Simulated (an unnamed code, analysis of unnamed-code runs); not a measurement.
# BPO4 (I-4), nudged elastic band: V_O hop (2.4 Å) (q = +1), part 4 of 4

Aim: the barrier of one jump in BPO4 (I-4) at charge +1: V_O hop (2.4 Å). The model is a cell of 48 host atoms with 1 O taken out; O is the atom that moves.

unnamed code; plane-wave PAW DFT, PBEsol; nudged elastic band between two relaxed defect structures at fixed charge in a uniform background.

So far: Starting point; Relaxation of the start point, charge +1; Relaxation of the end point, charge +1; Nudged elastic band, charge +1.

**4. Nudged elastic band, charge +1 (continued)**

Track of the atom that was set to move:

```tsv
image	x (Å)	y (Å)	z (Å)	nearest neighbour	distance (Å)
0	-0.499	0.989	5.593	B	1.362
1	-0.273	0.996	5.409	B	1.363
2	0.011	1.026	5.249	B	1.368
3	0.393	1.112	5.054	B	1.392
4	0.686	1.313	4.691	B	1.375
5	0.922	1.666	4.22	B	1.387
6	0.964	1.693	4.078	B	1.382
```

The band met its tolerance of 0.05 eV/Å after 12 iterations, with image 4 on top (the start counts as 0). O29, which moves farthest between the ends, has 1 B at 1.36 Å nearest at the start and 1 B at 1.37 Å at the top.

**5. Single point at the start point, HSE06**

A whole band with exact exchange would cost too much, so three single points on the path found stand in. The start is shown; top and end are run alike.

This step: plane-wave PAW DFT, HSE06; single point of a defect supercell on a structure of the PBEsol path.

Contents of qp1_M1.start.hse06/input.yaml:

```yaml
crystal:
  lattice:
    - [-4.37728491, 4.37728491, 6.66684129]
    - [4.37728491, -4.37728491, 6.66684129]
    - [4.37728491, 4.37728491, -6.66684129]
  atoms:
    - { symbol: B, position: [0.12846505, 0.37659442, 0.24589458] }
    - { symbol: P, position: [0.00289651, 0.00493672, 0.0044403] }
[... 5 atom lines left out ...]
    - { symbol: O, position: [0.12898821, 0.19707434, 0.69765157] }
    - { symbol: O, position: [0.30965433, 0.00871308, 0.94500737] }
    - { symbol: O, position: [0.49283823, 0.42672188, 0.80352881] }
[... 10 atom lines left out ...]
    - { symbol: O, position: [0.29851657, 0.51132937, 0.93527974] }
[... 2 atom lines left out ...]
    - { symbol: B, position: [0.65444763, 0.35348607, 0.22294801] }
    - { symbol: P, position: [0.49781197, -0.00644621, -0.00307761] }
    - { symbol: O, position: [0.63506048, 0.19215621, 0.19893402] }
[... 2 atom lines left out ...]
    - { symbol: O, position: [0.53240274, 0.362526, 0.05598624] }
[... 7 atom lines left out ...]
    - { symbol: P, position: [0.49003861, 0.50259931, -0.00228739] }
    - { symbol: O, position: [0.62991572, 0.68924755, 0.19940027] }
    - { symbol: O, position: [0.8030508, 0.5012524, 0.41707515] }
[... 3 atom lines left out ...]
    - { symbol: P, position: [0.50801389, 0.50360121, 0.51159363] }
[... 3 atom lines left out ...]
    - { symbol: O, position: [0.56711082, 0.86355387, 0.56164411] }
total_charge: 1
basis:
  ecutwfc: 420
  xc_grid: 2
hamiltonian:
  xc: hse06
kpoints:
  mp_grid: { grid: [1, 1, 1] }
magnetization:
  spin_polarized: true
  initial_magnetization: 1
  spin_locking: { lock_magnetization: hard }
scf:
  occupations: { method: fixed }
  max_iter: 80
output:
  forces: true
  eigenvalues: true
checkpoint:
  write: "../qp1_M1.start.hse06.run"
  compress: false
  write_wavefunctions: false
  write_every: 100000
```

Run with:

```bash
$ dft run input.yaml --threads 4 --pin off --max-ram 7536MiB --backend cpu --events-out ev --progress --plain --runs-dir out
```

Numbers of over 12 decimals in the logs are rounded to 6 here.

What it wrote:

```text
[...]
exact exchange: scf.exx.singularity resolves to wigner_seitz, which cuts the screened interaction at the faces of the exchange supercell's Wigner-Seitz cell, so that each pair interacts once, at the shortest of its separations (the periodic images that this [...]
[...]
davidson cushion auto → on  (no smearing: the cushion is to keep the highest requested band from converging to the state above it; pin scf.eigensolver.cushion to override)
Crystal: 47 atoms, lattice volume = 510.963 Å³
Basis set: ecut = 420 eV, 9987 PW (Γ), exchange–correlation on 128×128×128 points (8 copies of the dense FFT grid, shifted against one another)
Bands: 172, of which v1, the nominal top of the filled ones, is band 125 counted from 1 (124 counted from 0)
Symmetry: 1 space group operations
[...]
k-points: 1
[...]
Starting moments: Σ|m| = 1 μB on 47 of 47 sites
[...]
Internal energy: -24917.948371 eV  (E = F + TS)
E sigma→0 (E₀):  -24917.948371 eV
Fermi energy:    2.817559 (↑ 2.817559, ↓ 1.288586) eV
[...]
--- Forces (eV/Å), atoms counted from 1 ---
  atom   1  B      0.01316537     0.02021237     0.01425698
  atom   2  P     -0.00844674     0.00305782    -0.00811445
  [... 6 atoms left out ...]
  atom   9  O     -0.34025878     0.25788255     0.16746318
  [... 11 atoms left out ...]
  atom  21  O     -0.31988702     0.27587869     0.16782593
  [... 2 atoms left out ...]
  atom  24  B     -0.13446339     0.01154962     0.07153731
  atom  25  P     -0.03366650    -0.00079446     0.00569997
  atom  26  O     -0.14431932    -0.35160870     0.01985126
  [... 2 atoms left out ...]
  atom  29  O      0.22820537     0.06533139     0.19903067
  [... 7 atoms left out ...]
  atom  37  P     -0.00279513    -0.05846671    -0.00973599
  atom  38  O     -0.27490589    -0.34371583    -0.18646586
  atom  39  O     -0.37434804     0.17155557     0.03263498
  [... 3 atoms left out ...]
  atom  43  P      0.58819944     0.19627296    -0.39455705
  [... 4 atoms left out ...]
  max |Σ_I F_I| component: 1.62e-5 eV/Å
--- Band table (eV) ---
[...]
[key lines of the parts left out:]
Magnetization: 1.0000 μB (125.0000 up, 124.0000 down)
Free energy (F): -24917.948371 eV
```

It took 63 s on 4 threads of Arm Neoverse V2, shared host; peak memory 1.3 GiB.

This step gave:

* free energy: -24917.9484 eV
* total moment: 1 μB
* integral of the absolute spin density: 1.075 μB
* spin contamination: 0.002574

**6. Barrier from single points, HSE06**

Analysis of the runs above: barrier from HSE06 single points on the PBEsol path.

It gives:

```yaml
barrier_forward: 2.789 eV
barrier_backward: 2.789 eV
end_less_start: -2.37e-4 eV
```

This gives 2.789 eV against the band's 2.239 eV.

**7. Results**

```
barrier forward                         : 2.24 eV
barrier backward                        : 2.24 eV
end less start                          : 0.00 eV
hop length                              : 2.22 Å
band iterations, as the log counts them : 12
barrier from single points, HSE06       : 2.79 eV
```

What this shows: The top of the band lies 2.24 eV above the start and 2.24 eV above the end. With an assumed prefactor of 1e13 per second it gives one hop a second along this one path at about 870 K; whether such hops link up through the crystal wasn't checked. Across functionals on this path (PBEsol 2.239 and HSE06 2.789 eV) the forward values spread by 0.549 eV. The order of the top as a saddle was not checked for all atoms, so a bent path could be lower. No image-charge correction is applied; it largely cancels along a path if the charge stays localised alike. Keep in mind: sampling at the zone centre alone can move energies of charged and open-shell states by tenths of an eV or more in cells of this size; periodic copies of the defect are only 8.8 Å apart; PBEsol makes the gap too small and tends to spread out bound carriers.

[Logs are printed without paths, hosts, clocks, repeated set-up lines and the standing remarks that a program may print on its own settings, such as how far it seeks lower states.]

[Hosts, paths, dates, database ids (printed as entryN), source tags and the programs' standing remarks are cut or masked in the printed files.]
